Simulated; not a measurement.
Entries from a set of simulations; values are calculated unless marked as measured.

```
MnS (Fm-3m): electron–phonon coupling and resistivity
1.0
     0.00000    2.55941    2.55941
     2.55941    0.00000    2.55941
     2.55941    2.55941    0.00000
Mn S
1 1
Direct
  0.00000 0.00000 0.00000
  0.50000 0.50000 0.50000
# method: DFT PBE, scalar-relativistic, plane waves, PAW; PAW set soft_1
# program: unnamed code
# settings of one run: cutoff 420 eV, 12×12×12 k-mesh, Gaussian occupations, smearing width 0.15 eV, collinear spin, 20×20×20 scattering mesh, 4×4×4 q-mesh, PAW set soft 1, starting moments 4.5 0.16 μB
# cost: 8 runs, 9.2 min in all on 4 threads of Intel Xeon Platinum 8488C (Sapphire Rapids), shared host (the runs of this entry)
# notes: The run is spin-polarised, with a total moment of 4.52 μB a cell (absolute 4.52). The crystal may be a metal at this level alone. This may be a metal at this level alone: the functional, the spin order or a missing U can close a gap that the real material has. In the run quoted no mode is imaginary at the wavevectors of the 4×4×4 mesh; wavevectors off that mesh are interpolated. Only scattering by harmonic phonons counts; impurities, grain boundaries, magnons and spin disorder and thermal expansion are left out. The magnetic order is the one started from and need not be the ground state.
# run: PBE, q 4×4×4, k 12×12×12, scattering 20×20×20
# coupling constant λ: spin up: 0.426; spin down: 0.385
# log mean phonon energy ħω_log: spin up: 16.5 meV; spin down: 17 meV
# states at the Fermi level: spin up: 0.495 states/eV/spin/cell; spin down: 0.480 states/eV/spin/cell
# resistivity at 300 K: 21.9 μΩ cm
# Drude plasma energy: spin up: 3.92 eV; spin down: 3.00 eV
# resistivity times mean free path: 11.6 × 10⁻¹⁶ Ω m²
# Hall coefficient at 300 K: 12 × 10⁻¹¹ m³/C
# change between its two finest scattering meshes: λ 4 %
# time of that run: 6 min
```

[Logs are printed without paths, hosts, clocks, repeated set-up lines and the standing remarks that a program may print on its own settings, such as how far it seeks lower states.]

[Hosts, paths, dates, database ids (printed as entryN), source tags and the programs' standing remarks are cut or masked in the printed files.]
